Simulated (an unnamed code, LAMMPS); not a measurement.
# Glassy 32SiO2-46B2O3-11MgO-11CaO (mol %) (137 atoms) in motion

Wanted: a short trajectory of glassy 32SiO2-46B2O3-11MgO-11CaO (mol %) (137 atoms) with its pair distributions.

Calculated with the unnamed code; Kohn-Sham DFT, PBE, PAW (set soft_2), plane waves.

Report form: the programs' logs are mostly left out.

## 1. Set-up

The cell holds 137 atoms: 12 Si, 34 B, 4 Mg, 4 Ca and 83 O. Its edges and angles: a = 11.463 Å, b = 11.463 Å, c = 11.463 Å, α = 90.0°, β = 90.0°, γ = 90.0°. 137 atoms (12 Si, 34 B, 4 Mg, 4 Ca, 83 O) placed at random at 2.18 g/cm³, melted at 3000 K for 20 ps at fixed volume with the Buckingham and Coulomb pair potential of Guillot and Sator (Geochim. Cosmochim. Acta 71, 1249 (2007)) with the boron terms of Wang et al. (J. Non-Cryst. Solids 498, 294 (2018)). Quenched from 3000 K to 300 K at 100 K/ps and fixed volume, held 10 ps at zero pressure.

What the set-up can't give: The quench rate of 100 K/ps far exceeds what a furnace or splat quench reaches, so expect more defects and frozen-in strain than in a real sample. The starting topology of bonds comes from the classical model, and needn't be the one that DFT or experiment would give. Only the Γ point is sampled, in a cell whose shortest periodic width is 11 Å.

## 2. Making the structure

A classical potential supplies the starting structure, since it reaches far longer times than DFT.

This step: classical MD, Buckingham and Coulomb pair potential of Guillot and Sator (Geochim. Cosmochim. Acta 71, 1249 (2007)) with the boron terms of Wang et al. (J. Non-Cryst. Solids 498, 294 (2018)) (LAMMPS 22 Jul 2025 - Update 4).

in.lmp

```
# melt-quench of Si12B34Mg4Ca4O83
units metal
atom_style charge
boundary p p p
region box block 0 12.0359 0 12.0359 0 12.0359
create_box 5 box
mass 1 28.0850   # Si
mass 2 10.8100   # B
mass 3 24.3050   # Mg
mass 4 40.0780   # Ca
mass 5 15.9990   # O
create_atoms 1 random 12 37743 NULL overlap 1.5 maxtry 2000
create_atoms 2 random 34 37750 NULL overlap 1.5 maxtry 2000
create_atoms 3 random 4 37757 NULL overlap 1.5 maxtry 2000
create_atoms 4 random 4 37764 NULL overlap 1.5 maxtry 2000
create_atoms 5 random 83 37771 NULL overlap 1.5 maxtry 2000
pair_style buck/coul/long 9.0
pair_coeff * * 0.0 1.0 0.0
pair_coeff 1 5 50306.10 0.161 46.2978   # Si-O
pair_coeff 2 5 206941.81 0.124 35.0018   # B-O
pair_coeff 3 5 32652.64 0.178 27.281   # Mg-O
pair_coeff 4 5 155667.70 0.178 42.2597   # Ca-O
pair_coeff 5 5 9022.79 0.265 85.0921   # O-O
pair_coeff 2 2 484.40 0.35 0.0   # B-B
pair_coeff 1 2 337.70 0.29 0.0   # Si-B
set type 1 charge 1.89
set type 2 charge 1.4175
set type 3 charge 0.945
set type 4 charge 0.945
set type 5 charge -0.945
kspace_style pppm 1.0e-4
neigh_modify delay 0 every 1 check yes
thermo_style custom step time temp pe press density
thermo_modify norm yes
# [... 17 lines left out ...]
fix md all nvt temp 3000 300 0.1
run 27000 post no
unfix md
thermo 3333
fix md all npt temp 300 300 0.1 iso 0 0 1
run 10000 post no
unfix md
write_dump all custom glass.dump id type xs ys zs modify sort id
```

On the command line:

```console
lmp -in in.lmp -log none -nocite
```

## 3. Single point at the start

The forces at the start show how far the geometry lies from a minimum of this functional.

input.yaml

```yaml
crystal:
  lattice:
    - [11.46311, 0.0, 0.0]
    - [0.0, 11.46311, 0.0]
    - [0.0, 0.0, 11.46311]
  atoms:
    - { symbol: Si, position: [0.11994, 0.56916, 0.83189] }
    - { symbol: Si, position: [0.16223, 0.03496, 0.18018] }
    - { symbol: Si, position: [0.51232, 0.43279, 0.72576] }
    - { symbol: Si, position: [0.0681, 0.00631, 0.64633] }
    - { symbol: Si, position: [0.39546, 0.94231, 0.42613] }
    - { symbol: Si, position: [0.224, 0.81575, 0.7443] }
    - { symbol: Si, position: [0.03308, 0.69315, 0.14097] }
    - { symbol: Si, position: [0.8685, 0.17513, 0.87819] }
    - { symbol: Si, position: [0.65623, 0.44974, 0.34078] }
    - { symbol: Si, position: [0.23735, 0.20515, 0.92836] }
    - { symbol: Si, position: [0.61276, 0.84221, 0.28178] }
    - { symbol: Si, position: [0.047, 0.31368, 0.10249] }
    - { symbol: B, position: [0.56899, 0.72196, 0.54387] }
    - { symbol: B, position: [0.7984, 0.36838, 0.53656] }
    - { symbol: B, position: [0.42912, 0.05701, 0.65656] }
    - { symbol: B, position: [0.27702, 0.3831, 0.78] }
    - { symbol: B, position: [0.48187, 0.26331, 0.0139] }
    - { symbol: B, position: [0.74549, 0.36782, 0.77193] }
    - { symbol: B, position: [0.93401, 0.7887, 0.35865] }
    - { symbol: B, position: [0.70752, 0.13808, 0.50916] }
    - { symbol: B, position: [0.61784, 0.89311, 0.69164] }
    - { symbol: B, position: [0.09697, 0.57927, 0.47522] }
    - { symbol: B, position: [0.29762, 0.98946, 0.84793] }
    - { symbol: B, position: [0.93726, 0.11161, 0.12044] }
    - { symbol: B, position: [0.54258, 0.6599, 0.81548] }
    - { symbol: B, position: [0.74697, 0.65782, 0.96062] }
    - { symbol: B, position: [0.44826, 0.48952, 0.08295] }
    - { symbol: B, position: [0.36241, 0.1276, 0.24862] }
    - { symbol: B, position: [0.04091, 0.99151, 0.41198] }
    - { symbol: B, position: [0.24284, 0.77108, 0.50156] }
    - { symbol: B, position: [0.52193, 0.25727, 0.55745] }
    - { symbol: B, position: [0.5377, 0.90932, 0.04997] }
    [... 99 atom lines left out ...]
    - { symbol: O, position: [0.67488, 0.7047, 0.48166] }
    - { symbol: O, position: [0.07918, 0.14637, 0.65864] }
    - { symbol: O, position: [0.14572, 0.7067, 0.79238] }
    - { symbol: O, position: [0.0471, 0.04953, 0.09083] }
    - { symbol: O, position: [0.22942, 0.2742, 0.80167] }
    - { symbol: O, position: [0.14823, 0.26348, 0.01959] }
kpoints:
  mp_grid: { grid: [1, 1, 1] }
hamiltonian:
  xc: pbe
scf:
  occupations: { method: fixed }
output:
  forces: true
  stress: true
```

On the command line:

```console
dft run input.yaml --threads 4 --pin off --max-ram 8192MiB --backend cpu --events-out ev --progress --plain --runs-dir out
```

Run time: 16 s. Hardware: 4 threads of Intel Xeon Platinum 8559C (Emerald Rapids), shared host; peak memory 2.2 GiB.

Numbers from this run:

| Property | Result |
| --- | --- |
| free energy | -75110.2761 eV |
| free energy per atom | -548.2502 eV/atom |
| SCF cycles | 11 |
| pressure | -2.887 GPa |
| r.m.s. force component | 1.226 eV/Å |
| longest force | 5.384 eV/Å |
| Fermi energy | 5.376 eV |

The r.m.s. force component of 1.2 eV/Å and the pressure of -2.9 GPa set the starting point.

Length of the force by element:

| element | coordination | atoms | mean length of the force (eV/Å) | spread | least | most |
| --- | --- | --- | --- | --- | --- | --- |
| B | all | 34 | 2.68 | 1.19 | 0.333 | 5.38 |
| Ca | all | 4 | 1.02 | 0.344 | 0.669 | 1.51 |
| Mg | all | 4 | 1.43 | 0.577 | 0.646 | 2.17 |
| O | all | 83 | 1.44 | 0.750 | 0.457 | 4.19 |
| Si | all | 12 | 2.67 | 0.723 | 1.40 | 4.15 |

## 4. Dynamics started at 400 K

A Nosé–Hoover thermostat steers the temperature while disturbing the dynamics little. The time step is 1.0 fs.

Changes to input.yaml since step 3:

```diff
@@ -16 +16,8 @@
   stress: true
+md:
+  timestep: 1.0
+  n_steps: 158
+  ensemble: nvt_nose_hoover
+  temperature: 400
+  initial_velocities: maxwell_boltzmann
+  seed: 5240
```

Wall time 25 min (4 threads); peak memory 2.5 GiB.

The program notes that the SCF threshold is loose for the stress and it switched symmetry off.

Rows from the run:

| time (fs) | T (K) | potential (meV/atom) | conserved (meV/atom) |
| --- | --- | --- | --- |
| 0.0 | 400 | 0.0 | 0.00 |
| 11.0 | 557 | -20.4 | -0.11 |
| 21.0 | 510 | -14.9 | -0.08 |
| 32.0 | 625 | -30.9 | -0.15 |
| 42.0 | 585 | -27.8 | -0.13 |
| 53.0 | 557 | -26.8 | -0.13 |
| 63.0 | 558 | -29.4 | -0.12 |
| 74.0 | 550 | -30.9 | -0.13 |
| 84.0 | 528 | -30.1 | -0.14 |
| 95.0 | 507 | -29.2 | -0.13 |
| 105.0 | 526 | -33.2 | -0.16 |
| 116.0 | 520 | -34.1 | -0.16 |
| 126.0 | 492 | -32.1 | -0.13 |
| 137.0 | 452 | -28.7 | -0.12 |
| 147.0 | 443 | -29.0 | -0.13 |
| 158.0 | 516 | -40.1 | -0.17 |

Mean square displacement from the first frame to the last: Si 0.095 Å², B 0.22 Å², Mg 0.11 Å², Ca 0.14 Å², O 0.25 Å².

Table of mean square displacement by time lag:

| time lag (fs) | B (Å²) | Ca (Å²) | Mg (Å²) | O (Å²) | Si (Å²) |
| --- | --- | --- | --- | --- | --- |
| 1.0 | 1.2e-4 | 3.6e-5 | 4.3e-5 | 8.1e-5 | 4.5e-5 |
| 4.0 | 0.00192 | 5.8e-4 | 6.8e-4 | 0.00128 | 7.1e-4 |
| 7.0 | 0.00541 | 0.00178 | 0.00208 | 0.00380 | 0.00212 |
| 10.0 | 0.00977 | 0.00361 | 0.00417 | 0.00739 | 0.00414 |
| 14.0 | 0.0155 | 0.00701 | 0.00794 | 0.0133 | 0.00747 |
| 17.0 | 0.0190 | 0.0102 | 0.0114 | 0.0184 | 0.0102 |
| 20.0 | 0.0219 | 0.0140 | 0.0153 | 0.0237 | 0.0131 |
| 23.0 | 0.0244 | 0.0182 | 0.0195 | 0.0293 | 0.0159 |
| 27.0 | 0.0279 | 0.0244 | 0.0256 | 0.0370 | 0.0197 |
| 30.0 | 0.0307 | 0.0295 | 0.0303 | 0.0429 | 0.0226 |
| 33.0 | 0.0335 | 0.0348 | 0.0351 | 0.0490 | 0.0256 |
| 36.0 | 0.0362 | 0.0403 | 0.0399 | 0.0551 | 0.0287 |
| 40.0 | 0.0394 | 0.0479 | 0.0462 | 0.0632 | 0.0330 |
| 43.0 | 0.0418 | 0.0536 | 0.0509 | 0.0693 | 0.0364 |
| 46.0 | 0.0445 | 0.0594 | 0.0554 | 0.0753 | 0.0398 |
| 49.0 | 0.0479 | 0.0651 | 0.0598 | 0.0814 | 0.0431 |
| 53.0 | 0.0537 | 0.0725 | 0.0654 | 0.0895 | 0.0475 |
| 56.0 | 0.0587 | 0.0779 | 0.0694 | 0.0957 | 0.0507 |
| 59.0 | 0.0641 | 0.0832 | 0.0731 | 0.102 | 0.0536 |
| 62.0 | 0.0696 | 0.0884 | 0.0766 | 0.108 | 0.0563 |
| 66.0 | 0.0766 | 0.0950 | 0.0808 | 0.116 | 0.0595 |
| 69.0 | 0.0816 | 0.0998 | 0.0836 | 0.122 | 0.0615 |
| 72.0 | 0.0864 | 0.104 | 0.0860 | 0.128 | 0.0633 |
| 75.0 | 0.0911 | 0.109 | 0.0881 | 0.134 | 0.0648 |
| 79.0 | 0.0969 | 0.114 | 0.0906 | 0.141 | 0.0664 |

Over the second half of 158 fs the temperature averages 498 K, falling from about 517 to 469 K (means over the first and last quarter of that half). The conserved energy stays within 0.20 meV/atom, peak to peak. From first frame to last O has the largest mean square displacement, 0.25 Å² at the end; the farthest move is 1.50 Å. The mean temperature of 498 K lies well off the 400 K of the input, so the thermostat hasn't yet brought the run to equilibrium. The run spans 0.16 ps, too short for its means to be equilibrium values.

## 5. Local order late in the run

The g(r) is a mean over the second half; what follows it is taken at the last frame.

Bonds before and after, by the cutoffs listed below:

| pair | bonds before | bonds after | mean before (Å) | mean after (Å) | spread before (Å) | spread after (Å) |
| --- | --- | --- | --- | --- | --- | --- |
| O-B | 112 | 111 | 1.428 | 1.421 | 0.046 | 0.073 |
| O-Si | 48 | 48 | 1.639 | 1.642 | 0.032 | 0.043 |
| O-Mg | 23 | 23 | 2.123 | 2.164 | 0.183 | 0.237 |

Density 2.52 g/cm³, 10.99 Å³ an atom.

Mean of 15 frames. g(r), total and by pair (bins of 0.2 Å):

| r (Å) | total | O-O | O-B | O-Si | O-Ca | O-Mg | B-B |
| --- | --- | --- | --- | --- | --- | --- | --- |
| 1.20 | 0.11 | 0.00 | 0.37 | 0.00 | 0.00 | 0.00 | 0.00 |
| 1.40 | 3.08 | 0.00 | 10.25 | 0.00 | 0.00 | 0.00 | 0.00 |
| 1.60 | 1.39 | 0.00 | 1.19 | 9.72 | 0.00 | 0.00 | 0.00 |
| 1.80 | 0.13 | 0.00 | 0.02 | 1.05 | 0.00 | 0.42 | 0.00 |
| 2.00 | 0.22 | 0.00 | 0.05 | 0.00 | 0.32 | 5.62 | 0.00 |
| 2.20 | 0.27 | 0.39 | 0.05 | 0.00 | 1.61 | 1.58 | 0.00 |
| 2.40 | 1.40 | 3.24 | 0.06 | 0.00 | 2.67 | 0.82 | 0.63 |
| 2.60 | 1.12 | 1.69 | 0.16 | 0.01 | 2.17 | 0.46 | 3.27 |
| 2.80 | 0.91 | 1.25 | 0.36 | 0.14 | 0.83 | 0.24 | 1.33 |
| 3.00 | 0.79 | 0.82 | 0.80 | 0.57 | 0.83 | 0.41 | 0.26 |
| 3.20 | 0.97 | 0.77 | 1.20 | 1.30 | 0.55 | 0.82 | 0.57 |
| 3.40 | 1.01 | 0.74 | 1.38 | 1.04 | 1.22 | 0.84 | 0.56 |
| 3.60 | 1.17 | 0.76 | 1.72 | 1.43 | 1.04 | 1.39 | 0.95 |
| 3.80 | 1.15 | 0.65 | 1.62 | 1.73 | 0.66 | 1.24 | 1.26 |
| 4.00 | 1.04 | 0.79 | 1.12 | 1.60 | 0.91 | 1.60 | 0.97 |
| 4.20 | 1.01 | 1.00 | 0.86 | 1.02 | 1.19 | 1.48 | 1.28 |
| 4.40 | 1.03 | 1.29 | 0.72 | 0.78 | 1.15 | 1.04 | 1.28 |
| 4.60 | 1.05 | 1.35 | 0.88 | 0.69 | 0.99 | 0.98 | 0.99 |
| 4.80 | 1.02 | 1.25 | 0.94 | 0.65 | 1.22 | 0.68 | 0.91 |
| 5.00 | 0.98 | 1.10 | 0.91 | 0.86 | 1.23 | 0.64 | 0.98 |
| 5.20 | 0.94 | 1.00 | 0.90 | 0.87 | 0.82 | 0.86 | 0.97 |
| 5.40 | 0.94 | 0.94 | 0.87 | 1.26 | 0.70 | 0.60 | 0.90 |
| 5.60 | 0.97 | 0.88 | 1.04 | 1.04 | 0.91 | 1.04 | 0.84 |

Bonds by pair of elements; cutoffs follow the first minimum of g(r), held within bounds set by covalent radii, and pairs that aren't listed don't count as bonded:

| pair A-B | cutoff (Å) | bonds | mean length (Å) | spread (Å) | shortest (Å) | B about A | A about B |
| --- | --- | --- | --- | --- | --- | --- | --- |
| O-B | 1.83 | 111 | 1.42 | 0.073 | 1.29 | 1.34 | 3.27 |
| O-Si | 2.12 | 48 | 1.64 | 0.043 | 1.55 | 0.578 | 4 |
| O-Ca | 2.88 | 24 | 2.49 | 0.19 | 2.08 | 0.289 | 6 |
| O-Mg | 2.75 | 23 | 2.16 | 0.237 | 1.89 | 0.277 | 5.75 |

The cutoff for O-Ca falls short of the minimum of g(r), so counts run low and odd coordinations can be artefacts.

How many atoms have how many bonded neighbours:

| element | mean | 2 | 3 | 4 | 5 | 6 | 7 |
| --- | --- | --- | --- | --- | --- | --- | --- |
| B | 3.27 | 0 | 25 | 9 | 0 | 0 | 0 |
| Ca | 6 | 0 | 0 | 0 | 1 | 2 | 1 |
| Mg | 5.75 | 0 | 0 | 0 | 1 | 3 | 0 |
| O | 2.48 | 48 | 30 | 5 | 0 | 0 | 0 |
| Si | 4 | 0 | 0 | 12 | 0 | 0 | 0 |

Bond angles, per cent of each kind in bins of 5°:

| angle (°) | O-B-O | O-Si-O | O-Ca-O | O-Mg-O | B-O-Si |
| --- | --- | --- | --- | --- | --- |
| 45–50 | 0.0 | 0.0 | 1.6 | 0.0 | 0.0 |
| 50–55 | 0.0 | 0.0 | 4.9 | 1.8 | 0.0 |
| 55–60 | 0.0 | 0.0 | 6.6 | 5.5 | 0.0 |
| 60–65 | 0.0 | 0.0 | 4.9 | 1.8 | 0.0 |
| 65–70 | 0.0 | 0.0 | 3.3 | 7.3 | 0.0 |
| 70–75 | 0.0 | 0.0 | 8.2 | 3.6 | 0.0 |
| 75–80 | 0.0 | 0.0 | 4.9 | 9.1 | 0.0 |
| 80–85 | 0.0 | 0.0 | 9.8 | 1.8 | 0.0 |
| 85–90 | 0.0 | 0.0 | 8.2 | 9.1 | 0.0 |
| 90–95 | 0.0 | 2.8 | 0.0 | 5.5 | 0.0 |
| 95–100 | 1.6 | 5.6 | 3.3 | 12.7 | 0.0 |
| 100–105 | 9.3 | 15.3 | 4.9 | 3.6 | 0.0 |
| 105–110 | 19.4 | 33.3 | 4.9 | 1.8 | 0.0 |
| 110–115 | 17.1 | 23.6 | 1.6 | 3.6 | 2.6 |
| 115–120 | 22.5 | 13.9 | 6.6 | 0.0 | 15.4 |
| 120–125 | 20.2 | 5.6 | 3.3 | 7.3 | 15.4 |
| 125–130 | 7.0 | 0.0 | 4.9 | 1.8 | 17.9 |
| 130–135 | 3.1 | 0.0 | 4.9 | 3.6 | 23.1 |
| 135–140 | 0.0 | 0.0 | 1.6 | 1.8 | 5.1 |
| 140–145 | 0.0 | 0.0 | 0.0 | 5.5 | 5.1 |
| 145–150 | 0.0 | 0.0 | 4.9 | 1.8 | 2.6 |
| 150–155 | 0.0 | 0.0 | 3.3 | 0.0 | 5.1 |
| 155–160 | 0.0 | 0.0 | 1.6 | 7.3 | 0.0 |
| 160–165 | 0.0 | 0.0 | 1.6 | 0.0 | 5.1 |
| 165–170 | 0.0 | 0.0 | 0.0 | 3.6 | 2.6 |

Bond angles (no mean is given where the spread exceeds 20°):

| angle | count | mean (°) | spread (°) |
| --- | --- | --- | --- |
| O-B-O | 129 | 115 | 7.9 |
| O-Si-O | 72 | 109 | 6.7 |
| O-Ca-O | 61 | - | - |
| O-Mg-O | 55 | - | - |
| B-O-Si | 39 | 132 | 13.1 |

Oxygen atoms by the number of network formers (Si, P, Ge, B, Al, As, Ga) bound to them:

| network formers bound to O | O atoms | per cent |
| --- | --- | --- |
| 0 | 0 | 0 |
| 1 | 7 | 8.4 |
| 2 | 76 | 91.6 |

Network units: each former by its oxygen neighbours and how many of them bridge to another former:

| former | O neighbours | bridging O | atoms |
| --- | --- | --- | --- |
| Si | 4 | 3 | 1 |
| Si | 4 | 4 | 11 |
| B | 3 | 2 | 5 |
| B | 3 | 3 | 20 |
| B | 4 | 3 | 1 |
| B | 4 | 4 | 8 |

Bond length by coordination (bonds to H left out):

| element | coordination | atoms | mean bond length (Å) |
| --- | --- | --- | --- |
| B | 3 | 25 | 1.39 |
| B | 4 | 9 | 1.49 |
| Ca | 5 | 1 | 2.44 |
| Ca | 6 | 2 | 2.50 |
| Ca | 7 | 1 | 2.50 |
| Mg | 5 | 1 | 2.06 |
| Mg | 6 | 3 | 2.19 |
| O | 2 | 48 | 1.49 |
| O | 3 | 30 | 1.81 |
| O | 4 | 5 | 1.99 |

Rings of the network by King's shortest-path rule, up to 12 atoms, one path for each pair of neighbours; H, halogens, alkali and alkaline-earth atoms are left out, and the last column divides by all other atoms, bonded or not:

| ring size (atoms) | rings | per network atom |
| --- | --- | --- |
| 8 | 2 | 0.016 |
| 10 | 5 | 0.039 |
| 12 | 9 | 0.07 |

For some of the pairs, g(r) has its first main peak near 2.4 Å (O-O), 1.4 Å (O-B), 1.6 Å (O-Si), 2.5 Å (O-Ca), 2.0 Å (O-Mg) and 2.6 Å (B-B). The O-B-O angle averages 115° with a spread of 8°. 92 % of the oxygens bridge two formers (Si and B) and 8 % are non-bridging. The commonest B unit has 3 oxygens, 3 of them shared with other formers (20 of 34 atoms). Rings of 12 atoms are the most common (56 % of those counted); sizes run from 8 to 12, where the search stops.

(Part 1 of 2 ends here.)

[Logs are printed without paths, hosts, clocks, repeated set-up lines and the standing remarks that a program may print on its own settings, such as how far it seeks lower states.]

[Hosts, paths, dates, database ids (printed as entryN), source tags and the programs' standing remarks are cut or masked in the printed files.]
